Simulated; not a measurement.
# TiClO: which magnetic order is lowest, part 2 of 2

Aim: find out whether TiClO carries moments, and which collinear order costs least.

Plane-wave spin-polarised DFT; first run at PBEsol with U = 3 eV on Ti d; each input names its own settings.

So far, largest site moment (μB): step 2 (order 1, typed as ferro ++) 0.677; step 3 (start 2: antiferro +−) 0.673; step 4 (run 3 (antiferro q=(1/2,1/2,0) +−+−)) 0.650.

The database entry behind the starting cell differs from later determinations by our own check (old inner coordinates), so it need not match the best structure at ambient conditions.

## (5) Run 4 (antiferro q=(0,1/2,0) +−+−)

Level of this step: PBEsol with U = 3 eV on Ti d; plane-wave spin-polarised DFT, collinear, default PAW files, self-consistent single point.

A self-consistent run from these starting moments shows which magnetic state they lead to.

The shells start from the occupation matrices of the lowest run so far, in the hope that the orders share one orbital state.

The cell is doubled to 12 atoms to hold this order.

This run holds the same structure in another cell (a 6.760 → 3.380 Å, b 5.078 → 7.580 Å, γ 48.3 → 90.0°).

File input.yaml:

```yaml
crystal:
  lattice:
    - [3.38, 0.0, 0.0]
    - [0.0, 7.58, 0.0]
    - [0.0, 0.0, 8.03]
  atoms:
    - { symbol: Ti, position: [0.0, 0.25, 0.122], spin: 1.0 }
    - { symbol: Ti, position: [0.0, 0.75, 0.122], spin: -1.0 }
    - { symbol: Ti, position: [0.5, 0.0, 0.878], spin: 1.0 }
    - { symbol: Ti, position: [0.5, 0.5, 0.878], spin: -1.0 }
    - { symbol: Cl, position: [0.5, 0.25, 0.32] }
    - { symbol: Cl, position: [0.5, 0.75, 0.32] }
    - { symbol: Cl, position: [0.0, 0.0, 0.68] }
    - { symbol: Cl, position: [0.0, 0.5, 0.68] }
    - { symbol: O, position: [0.5, 0.25, 0.935] }
    - { symbol: O, position: [0.5, 0.75, 0.935] }
    - { symbol: O, position: [0.0, 0.0, 0.065] }
    - { symbol: O, position: [0.0, 0.5, 0.065] }
magnetization:
  spin_polarized: true
kpoints:
  mp_grid: { grid: [8, 3, 4] }
hamiltonian:
  xc: pbesol
  hubbard:
    occupation_matrices:
      a0_more:
        matrix:
          - [0.8316, 0.0, 0.0, -0.2905, 0.0023]
          - [0.0, 0.2079, 0.001, 0.0, 0.0]
          - [0.0, 0.001, 0.1309, 0.0, 0.0]
          - [-0.2905, 0.0, 0.0, 0.395, -0.0007]
          - [0.0023, 0.0, 0.0, -0.0007, 0.1209]
      a0_less:
        matrix:
          - [0.1036, 0.0, 0.0, 0.07, 0.0001]
          - [0.0, 0.1961, -0.0008, 0.0, 0.0]
          - [0.0, -0.0008, 0.1167, 0.0, 0.0]
          - [0.07, 0.0, 0.0, 0.1962, -0.0004]
          - [0.0001, 0.0, 0.0, -0.0004, 0.1072]
      a1_more:
        matrix:
          - [0.8316, 0.0, 0.0, -0.2905, 0.0023]
          - [0.0, 0.2079, 0.001, 0.0, 0.0]
          - [0.0, 0.001, 0.1309, 0.0, 0.0]
          - [-0.2905, 0.0, 0.0, 0.395, -0.0007]
          - [0.0023, 0.0, 0.0, -0.0007, 0.1209]
      a1_less:
        matrix:
          - [0.1036, 0.0, 0.0, 0.07, 0.0001]
          - [0.0, 0.1961, -0.0008, 0.0, 0.0]
          - [0.0, -0.0008, 0.1167, 0.0, 0.0]
          - [0.07, 0.0, 0.0, 0.1962, -0.0004]
          - [0.0001, 0.0, 0.0, -0.0004, 0.1072]
    sites:
      - { site: 0, l: d, u_eff: 3.0, starting_ns: [{ spin: up, occupation_matrix: a0_more }, { spin: down, occupation_matrix: a0_less }] }
      - { site: 1, l: d, u_eff: 3.0, starting_ns: [{ spin: up, occupation_matrix: a0_less }, { spin: down, occupation_matrix: a0_more }] }
      - { site: 2, l: d, u_eff: 3.0, starting_ns: [{ spin: up, occupation_matrix: a1_more }, { spin: down, occupation_matrix: a1_less }] }
      - { site: 3, l: d, u_eff: 3.0, starting_ns: [{ spin: up, occupation_matrix: a1_less }, { spin: down, occupation_matrix: a1_more }] }
scf:
  occupations: { method: fermi_dirac, width: 0.1 }
  lower_state_search: "off"
checkpoint:
  write: ground.run
  compress: false
  write_wavefunctions: false
  write_every: 100000
```

Run with:

```
$ dft run input.yaml --threads 8 --pin off --max-ram 15360MiB --backend cpu --events-out ev --progress --plain --runs-dir out
```

Numbers of over 12 decimals in the logs are rounded to 6 here.

Output:

```text
[...]
Free energy (F): -16391.595962 eV
[...]
Internal energy: -16391.595847 eV  (E = F + TS)
E sigma→0 (E₀):  -16391.595904 eV
Entropy (-TS):   -0.000115 eV (-0.010 meV/atom)
Fermi energy:    7.663168 eV
[...]
--- Specified on-site occupations, and those of the state reported ---
  electrons in the specified blocks: 9.6244 specified, 9.6181 found
[...]
Occupation matrices written to <dir>
[key lines of the parts left out:]
SCF converged after 16 iterations
Magnetization: 0.0000 μB (50.0000 up, 50.0000 down)
```

Wall time 17 s (8 threads of Intel Xeon at 2.70GHz, shared host); peak memory 1.7 GiB; 1.9 min of CPU time.

The run ends antiferromagnetic, with moments up to 0.676 μB, 0.0917 meV an atom above the first run in free energy.

## (6) Order 5, typed as antiferro q=(1/2,0,0) +−+−

The density is converged from the given moments; the state reached depends on that start.

The shells start from the occupation matrices of the lowest run so far, in the hope that the orders share one orbital state.

The cell is doubled to 12 atoms to hold this order.

This run holds the same structure in another cell (a 3.380 → 6.760 Å, b 7.580 → 3.790 Å).

input.yaml, the sections that differ from step 5:

```yaml
crystal:
  lattice:
    - [6.76, 0.0, 0.0]
    - [0.0, 3.79, 0.0]
    - [0.0, 0.0, 8.03]
  atoms:
    - { symbol: Ti, position: [0.0, 0.5, 0.122], spin: 1.0 }
    - { symbol: Ti, position: [0.5, 0.5, 0.122], spin: -1.0 }
    - { symbol: Ti, position: [0.25, 0.0, 0.878], spin: 1.0 }
    - { symbol: Ti, position: [0.75, 0.0, 0.878], spin: -1.0 }
    - { symbol: Cl, position: [0.25, 0.5, 0.32] }
    - { symbol: Cl, position: [0.75, 0.5, 0.32] }
    - { symbol: Cl, position: [0.0, 0.0, 0.68] }
    - { symbol: Cl, position: [0.5, 0.0, 0.68] }
    - { symbol: O, position: [0.25, 0.5, 0.935] }
    - { symbol: O, position: [0.75, 0.5, 0.935] }
    - { symbol: O, position: [0.0, 0.0, 0.065] }
    - { symbol: O, position: [0.5, 0.0, 0.065] }
kpoints:
  mp_grid: { grid: [4, 6, 4] }
# magnetization, hamiltonian, scf, checkpoint: as in step 5
```

Output:

```text
[...]
Crystal: 12 atoms, lattice volume = 205.732 Å³
Basis set: ecut = 420 eV, 4045 PW (Γ)
Bands: 64, of which v1, the nominal top of the filled ones, is band 50 counted from 1 (49 counted from 0)
Symmetry: 2 space group operations
k-points: 52 of 96
[...]
Starting moments: Σ|m| = 4 μB on 4 of 12 sites
[...]
Free energy (F): -16391.695583 eV
[...]
Internal energy: -16391.695475 eV  (E = F + TS)
E sigma→0 (E₀):  -16391.695529 eV
Entropy (-TS):   -0.000109 eV (-0.009 meV/atom)
Fermi energy:    7.527778 eV
[...]
--- Specified on-site occupations, and those of the state reported ---
  electrons in the specified blocks: 9.6244 specified, 9.6247 found
[...]
Occupation matrices written to <dir>
[key lines of the parts left out:]
SCF converged after 16 iterations
Magnetization: 0.0000 μB (50.0000 up, 50.0000 down)
```

Elapsed: 17 s, on 8 threads; peak memory 1.7 GiB.

The run ends antiferromagnetic, with moments up to 0.650 μB, 8.21 meV an atom below the first run in free energy.

## (7) Order 6, typed as antiferro q=(1/2,1/2,0) +−+−

The same order again, its shells started from the orbital state of the lowest run.

File input.yaml:

```yaml
crystal:
  lattice:
    - [6.76, 0.0, 0.0]
    - [3.38, 3.79, 0.0]
    - [0.0, 0.0, 8.03]
  atoms:
    - { symbol: Ti, position: [0.75, 0.5, 0.122], spin: 1.0 }
    - { symbol: Ti, position: [0.25, 0.5, 0.122], spin: -1.0 }
    - { symbol: Ti, position: [0.25, 0.0, 0.878], spin: 1.0 }
    - { symbol: Ti, position: [0.75, 0.0, 0.878], spin: -1.0 }
    - { symbol: Cl, position: [0.0, 0.5, 0.32] }
    - { symbol: Cl, position: [0.5, 0.5, 0.32] }
    - { symbol: Cl, position: [0.0, 0.0, 0.68] }
    - { symbol: Cl, position: [0.5, 0.0, 0.68] }
    - { symbol: O, position: [0.0, 0.5, 0.935] }
    - { symbol: O, position: [0.5, 0.5, 0.935] }
    - { symbol: O, position: [0.0, 0.0, 0.065] }
    - { symbol: O, position: [0.5, 0.0, 0.065] }
magnetization:
  spin_polarized: true
kpoints:
  mp_grid: { grid: [5, 6, 3] }
hamiltonian:
  xc: pbesol
  hubbard:
    occupation_matrices:
      a0_more:
        matrix:
          - [0.8313, -0.0019, 0.0, -0.2903, 0.0001]
          - [-0.0019, 0.2079, 0.0, 0.0006, 0.0]
          - [0.0, 0.0, 0.1306, 0.0, -0.0009]
          - [-0.2903, 0.0006, 0.0, 0.3957, 0.0]
          - [0.0001, 0.0, -0.0009, 0.0, 0.1209]
      a0_less:
        matrix:
          - [0.1033, 0.0001, 0.0, 0.0697, 0.0]
          - [0.0001, 0.1961, 0.0, 0.0004, 0.0]
          - [0.0, 0.0, 0.1169, 0.0, 0.0006]
          - [0.0697, 0.0004, 0.0, 0.1962, 0.0]
          - [0.0, 0.0, 0.0006, 0.0, 0.1073]
      a1_more:
        matrix:
          - [0.8313, -0.0019, 0.0, -0.2903, 0.0001]
          - [-0.0019, 0.2079, 0.0, 0.0006, 0.0]
          - [0.0, 0.0, 0.1306, 0.0, -0.0009]
          - [-0.2903, 0.0006, 0.0, 0.3957, 0.0]
          - [0.0001, 0.0, -0.0009, 0.0, 0.1209]
      a1_less:
        matrix:
          - [0.1033, 0.0001, 0.0, 0.0697, 0.0]
          - [0.0001, 0.1961, 0.0, 0.0004, 0.0]
          - [0.0, 0.0, 0.1169, 0.0, 0.0006]
          - [0.0697, 0.0004, 0.0, 0.1962, 0.0]
          - [0.0, 0.0, 0.0006, 0.0, 0.1073]
    sites:
      - { site: 0, l: d, u_eff: 3.0, starting_ns: [{ spin: up, occupation_matrix: a0_more }, { spin: down, occupation_matrix: a0_less }] }
      - { site: 1, l: d, u_eff: 3.0, starting_ns: [{ spin: up, occupation_matrix: a0_less }, { spin: down, occupation_matrix: a0_more }] }
      - { site: 2, l: d, u_eff: 3.0, starting_ns: [{ spin: up, occupation_matrix: a1_more }, { spin: down, occupation_matrix: a1_less }] }
      - { site: 3, l: d, u_eff: 3.0, starting_ns: [{ spin: up, occupation_matrix: a1_less }, { spin: down, occupation_matrix: a1_more }] }
scf:
  occupations: { method: fermi_dirac, width: 0.1 }
  lower_state_search: "off"
checkpoint:
  write: ground.run
  compress: false
  write_wavefunctions: false
  write_every: 100000
```

Output:

```text
[...]
Crystal: 12 atoms, lattice volume = 205.732 Å³
Basis set: ecut = 420 eV, 4037 PW (Γ)
Bands: 64, of which v1, the nominal top of the filled ones, is band 50 counted from 1 (49 counted from 0)
Symmetry: 2 space group operations
k-points: 46 of 90
[...]
Starting moments: Σ|m| = 4 μB on 4 of 12 sites
[...]
Free energy (F): -16391.694516 eV
[...]
Internal energy: -16391.694447 eV  (E = F + TS)
E sigma→0 (E₀):  -16391.694482 eV
Entropy (-TS):   -0.000069 eV (-0.006 meV/atom)
Fermi energy:    7.574401 eV
[...]
--- Specified on-site occupations, and those of the state reported ---
  electrons in the specified blocks: 9.6248 specified, 9.6246 found
[...]
Occupation matrices written to <dir>
[key lines of the parts left out:]
SCF converged after 16 iterations
Magnetization: 0.0000 μB (50.0000 up, 50.0000 down)
```

Elapsed: 17 s, on 8 threads; peak memory 1.6 GiB.

The run ends antiferromagnetic, with moments up to 0.650 μB, 8.12 meV an atom below the first run in free energy.

It ends on the same state as the earlier run of this order.

## (8) Run 7 (antiferro +−)

An open shell under U can end in several orbital states, so this order is run again from the occupation matrices of the lowest run so far.

File input.yaml:

```yaml
crystal:
  lattice:
    - [3.38, 0.0, 0.0]
    - [0.0, 3.79, 0.0]
    - [0.0, 0.0, 8.03]
  atoms:
    - { symbol: Ti, position: [0.0, 0.5, 0.122], spin: 1.0 }
    - { symbol: Ti, position: [0.5, 0.0, 0.878], spin: -1.0 }
    - { symbol: Cl, position: [0.5, 0.5, 0.32] }
    - { symbol: Cl, position: [0.0, 0.0, 0.68] }
    - { symbol: O, position: [0.5, 0.5, 0.935] }
    - { symbol: O, position: [0.0, 0.0, 0.065] }
magnetization:
  spin_polarized: true
kpoints:
  mp_grid: { grid: [8, 6, 4] }
hamiltonian:
  xc: pbesol
  hubbard:
    occupation_matrices:
      a0_more:
        matrix:
          - [0.8313, -0.0019, 0.0, -0.2903, 0.0001]
          - [-0.0019, 0.2079, 0.0, 0.0006, 0.0]
          - [0.0, 0.0, 0.1306, 0.0, -0.0009]
          - [-0.2903, 0.0006, 0.0, 0.3957, 0.0]
          - [0.0001, 0.0, -0.0009, 0.0, 0.1209]
      a0_less:
        matrix:
          - [0.1033, 0.0001, 0.0, 0.0697, 0.0]
          - [0.0001, 0.1961, 0.0, 0.0004, 0.0]
          - [0.0, 0.0, 0.1169, 0.0, 0.0006]
          - [0.0697, 0.0004, 0.0, 0.1962, 0.0]
          - [0.0, 0.0, 0.0006, 0.0, 0.1073]
      a1_more:
        matrix:
          - [0.8313, -0.0019, 0.0, -0.2903, 0.0001]
          - [-0.0019, 0.2079, 0.0, 0.0006, 0.0]
          - [0.0, 0.0, 0.1306, 0.0, -0.0009]
          - [-0.2903, 0.0006, 0.0, 0.3957, 0.0]
          - [0.0001, 0.0, -0.0009, 0.0, 0.1209]
      a1_less:
        matrix:
          - [0.1033, 0.0001, 0.0, 0.0697, 0.0]
          - [0.0001, 0.1961, 0.0, 0.0004, 0.0]
          - [0.0, 0.0, 0.1169, 0.0, 0.0006]
          - [0.0697, 0.0004, 0.0, 0.1962, 0.0]
          - [0.0, 0.0, 0.0006, 0.0, 0.1073]
    sites:
      - { site: 0, l: d, u_eff: 3.0, starting_ns: [{ spin: up, occupation_matrix: a0_more }, { spin: down, occupation_matrix: a0_less }] }
      - { site: 1, l: d, u_eff: 3.0, starting_ns: [{ spin: up, occupation_matrix: a1_less }, { spin: down, occupation_matrix: a1_more }] }
scf:
  occupations: { method: fermi_dirac, width: 0.1 }
  lower_state_search: "off"
checkpoint:
  write: ground.run
  compress: false
  write_wavefunctions: false
  write_every: 100000
```

Output:

```text
[...]
Crystal: 6 atoms, lattice volume = 102.866 Å³
Basis set: ecut = 420 eV, 2029 PW (Γ)
Bands: 32, of which v1, the nominal top of the filled ones, is band 25 counted from 1 (24 counted from 0)
Symmetry: 1 space group operations
k-points: 100 of 192 (time reversal used)
[...]
Starting moments: Σ|m| = 2 μB on 2 of 6 sites
[...]
Free energy (F): -8195.798814 eV
[...]
Internal energy: -8195.798742 eV  (E = F + TS)
E sigma→0 (E₀):  -8195.798778 eV
Entropy (-TS):   -0.000072 eV (-0.012 meV/atom)
Fermi energy:    7.637472 eV
[...]
--- Specified on-site occupations, and those of the state reported ---
  electrons in the specified blocks: 4.8124 specified, 4.8080 found
[...]
Occupation matrices written to <dir>
[key lines of the parts left out:]
SCF converged after 14 iterations
Magnetization: -0.0000 μB (25.0000 up, 25.0000 down)
```

Wall time 18 s (8 threads); peak memory 0.93 GiB.

The run ends antiferromagnetic, with moments up to 0.673 μB.

It ends on the same state as the earlier run of this order.

## (9) Run 8 (ferro ++)

An open shell under U can end in several orbital states, so this order is run again from the occupation matrices of the lowest run so far.

Changes to input.yaml since step 8:

```diff
@@ -7,3 +7,3 @@
     - { symbol: Ti, position: [0.0, 0.5, 0.122], spin: 1.0 }
-    - { symbol: Ti, position: [0.5, 0.0, 0.878], spin: -1.0 }
+    - { symbol: Ti, position: [0.5, 0.0, 0.878], spin: 1.0 }
     - { symbol: Cl, position: [0.5, 0.5, 0.32] }
@@ -50,3 +50,3 @@
       - { site: 0, l: d, u_eff: 3.0, starting_ns: [{ spin: up, occupation_matrix: a0_more }, { spin: down, occupation_matrix: a0_less }] }
-      - { site: 1, l: d, u_eff: 3.0, starting_ns: [{ spin: up, occupation_matrix: a1_less }, { spin: down, occupation_matrix: a1_more }] }
+      - { site: 1, l: d, u_eff: 3.0, starting_ns: [{ spin: up, occupation_matrix: a1_more }, { spin: down, occupation_matrix: a1_less }] }
 scf:
```

Output:

```text
[...]
Crystal: 6 atoms, lattice volume = 102.866 Å³
Basis set: ecut = 420 eV, 2029 PW (Γ)
Bands: 32, of which v1, the nominal top of the filled ones, is band 25 counted from 1 (24 counted from 0)
Symmetry: 2 space group operations
k-points: 100 of 192
[...]
Starting moments: Σ|m| = 2 μB on 2 of 6 sites
[...]
Free energy (F): -8195.798531 eV
[...]
Internal energy: -8195.798425 eV  (E = F + TS)
E sigma→0 (E₀):  -8195.798478 eV
Entropy (-TS):   -0.000106 eV (-0.018 meV/atom)
Fermi energy:    7.593380 eV
[...]
--- Specified on-site occupations, and those of the state reported ---
  electrons in the specified blocks: 4.8124 specified, 4.8101 found
[...]
Occupation matrices written to <dir>
[key lines of the parts left out:]
SCF converged after 14 iterations
Magnetization: 2.0000 μB (26.0000 up, 24.0000 down)
```

Run time: 13 s. Hardware: 8 threads; peak memory 0.95 GiB; 85 s of CPU time.

The run ends ferromagnetic, with moments up to 0.677 μB.

It ends on the same state as the earlier run of this order.

## (10) Run 9 (antiferro q=(0,1/2,0) +−+−)

The same order again, its shells started from the orbital state of the lowest run.

Changes to input.yaml since step 9:

```diff
@@ -3,11 +3,17 @@
     - [3.38, 0.0, 0.0]
-    - [0.0, 3.79, 0.0]
+    - [0.0, 7.58, 0.0]
     - [0.0, 0.0, 8.03]
   atoms:
-    - { symbol: Ti, position: [0.0, 0.5, 0.122], spin: 1.0 }
+    - { symbol: Ti, position: [0.0, 0.25, 0.122], spin: 1.0 }
+    - { symbol: Ti, position: [0.0, 0.75, 0.122], spin: -1.0 }
     - { symbol: Ti, position: [0.5, 0.0, 0.878], spin: 1.0 }
-    - { symbol: Cl, position: [0.5, 0.5, 0.32] }
+    - { symbol: Ti, position: [0.5, 0.5, 0.878], spin: -1.0 }
+    - { symbol: Cl, position: [0.5, 0.25, 0.32] }
+    - { symbol: Cl, position: [0.5, 0.75, 0.32] }
     - { symbol: Cl, position: [0.0, 0.0, 0.68] }
-    - { symbol: O, position: [0.5, 0.5, 0.935] }
+    - { symbol: Cl, position: [0.0, 0.5, 0.68] }
+    - { symbol: O, position: [0.5, 0.25, 0.935] }
+    - { symbol: O, position: [0.5, 0.75, 0.935] }
     - { symbol: O, position: [0.0, 0.0, 0.065] }
+    - { symbol: O, position: [0.0, 0.5, 0.065] }
 magnetization:
@@ -15,3 +21,3 @@
 kpoints:
-  mp_grid: { grid: [8, 6, 4] }
+  mp_grid: { grid: [8, 3, 4] }
 hamiltonian:
@@ -50,3 +56,5 @@
       - { site: 0, l: d, u_eff: 3.0, starting_ns: [{ spin: up, occupation_matrix: a0_more }, { spin: down, occupation_matrix: a0_less }] }
-      - { site: 1, l: d, u_eff: 3.0, starting_ns: [{ spin: up, occupation_matrix: a1_more }, { spin: down, occupation_matrix: a1_less }] }
+      - { site: 1, l: d, u_eff: 3.0, starting_ns: [{ spin: up, occupation_matrix: a0_less }, { spin: down, occupation_matrix: a0_more }] }
+      - { site: 2, l: d, u_eff: 3.0, starting_ns: [{ spin: up, occupation_matrix: a1_more }, { spin: down, occupation_matrix: a1_less }] }
+      - { site: 3, l: d, u_eff: 3.0, starting_ns: [{ spin: up, occupation_matrix: a1_less }, { spin: down, occupation_matrix: a1_more }] }
 scf:
```

Output:

```text
[...]
Crystal: 12 atoms, lattice volume = 205.732 Å³
Basis set: ecut = 420 eV, 4049 PW (Γ)
Bands: 64, of which v1, the nominal top of the filled ones, is band 50 counted from 1 (49 counted from 0)
Symmetry: 2 space group operations
k-points: 50 of 96
[...]
Starting moments: Σ|m| = 4 μB on 4 of 12 sites
[...]
Free energy (F): -16391.595962 eV
[...]
Internal energy: -16391.595847 eV  (E = F + TS)
E sigma→0 (E₀):  -16391.595904 eV
Entropy (-TS):   -0.000115 eV (-0.010 meV/atom)
Fermi energy:    7.663150 eV
[...]
--- Specified on-site occupations, and those of the state reported ---
  electrons in the specified blocks: 9.6248 specified, 9.6181 found
[...]
Occupation matrices written to <dir>
[key lines of the parts left out:]
SCF converged after 15 iterations
Magnetization: 0.0000 μB (50.0000 up, 50.0000 down)
```

The job ended after 18 s (8 threads; peak memory 1.7 GiB).

The run ends antiferromagnetic, with moments up to 0.676 μB, 0.0917 meV an atom above the first run in free energy.

It ends on the same state as the earlier run of this order.

## (11) The states side by side

Lowest of the starts tried; no proof of the ground state. Ranking, by row:

```tsv
typed order	final state	order kept	energy over the lowest (meV an atom)	energy (meV a magnetic atom)	largest moment (μB)	net moment (μB a cell)	atoms
antiferro q=(1/2,0,0) +-+-	antiferromagnetic	yes	0	0	0.65	0	12
antiferro q=(1/2,1/2,0) +-+-	antiferromagnetic	yes	0.089	0.267	0.65	0	12
antiferro +-	antiferromagnetic	yes	8.163	24.49	0.673	0	6
ferro ++	ferromagnetic	yes	8.21	24.63	0.677	2	6
antiferro q=(0,1/2,0) +-+-	antiferromagnetic	yes	8.302	24.91	0.676	0	12
```

## (12) Do the couplings give these energies?

Couplings from a run on the lowest state (constrained moments), the nearest shells, then any above a tenth of the largest J:

```tsv
pair	distance (Å)	mean J (meV)	range within the shell (meV)
Ti–Ti	3.21	-0.0183	0.17
Ti–Ti	3.38	-5.75	0
Ti–Ti	3.79	0.0687	0
Ti–Ti	5.08	-0.00313	0
Ti–Ti	5.76	0.0316	0.0067
Ti–Ti	6.25	0.0134	0
Ti–Ti	6.58	0.00605	0
Ti–Ti	6.76	0.0333	0
```

With E = −Σ J e·e over ordered pairs, summed pair by pair out to 10.50 Å, the orders cost (meV a magnetic atom):

```tsv
typed order	self-consistent	from the couplings
antiferro q=(1/2,0,0) +-+-	0.0	0.0
antiferro q=(1/2,1/2,0) +-+-	0.3	0.7
antiferro +-	24.5	23.5
ferro ++	24.6	23.2
antiferro q=(0,1/2,0) +-+-	24.9	23.6
```

## (13) Outcome

* lowest state found: antiferromagnetic (typed antiferro q=(1/2,0,0) +−+−)
* largest site moment in that state: 0.650 μB
* net moment a cell in that state: 0 μB
* next state: antiferromagnetic, 0.267 meV a magnetic atom higher

**Reading.** Of the runs that finished, the antiferromagnetic state from the start «antiferro q=(1/2,0,0) +−+−» lies lowest, with moments up to 0.650 μB, 0.27 meV a magnetic atom below the next, another antiferromagnetic state. The two lowest states lie so close that the mesh, the functional or spin–orbit coupling could swap them. The moments on Ti change by no more than 5 % between the orders, so they keep their size. The couplings rank the orders otherwise than the self-consistent runs; why was not tested.

To bear in mind: The k meshes of the cells are not all equivalent, which blurs small differences. Only 5 distinct end states were reached, which is no proof of the ground state: further patterns and wavevectors are not in the ranking. The cell is a database entry; whether it is the phase that this substance takes at low temperature was not checked, so the results belong to this structure alone. The program's own search for lower states was off in the run that this rests on.

[Logs and program files are shortened in this print: banners, set-up blocks, solver, clock and traceback lines can be left out without a mark of their own.]

[Logs are printed without paths, hosts, clocks, repeated set-up lines and the standing remarks that a program may print on its own settings, such as how far it seeks lower states.]

[Hosts, paths, dates, database ids (printed as entryN), source tags and the programs' standing remarks are cut or masked in the printed files.]

[Where a cell is said to come from a database of computed structures, the database is the Materials Project.]
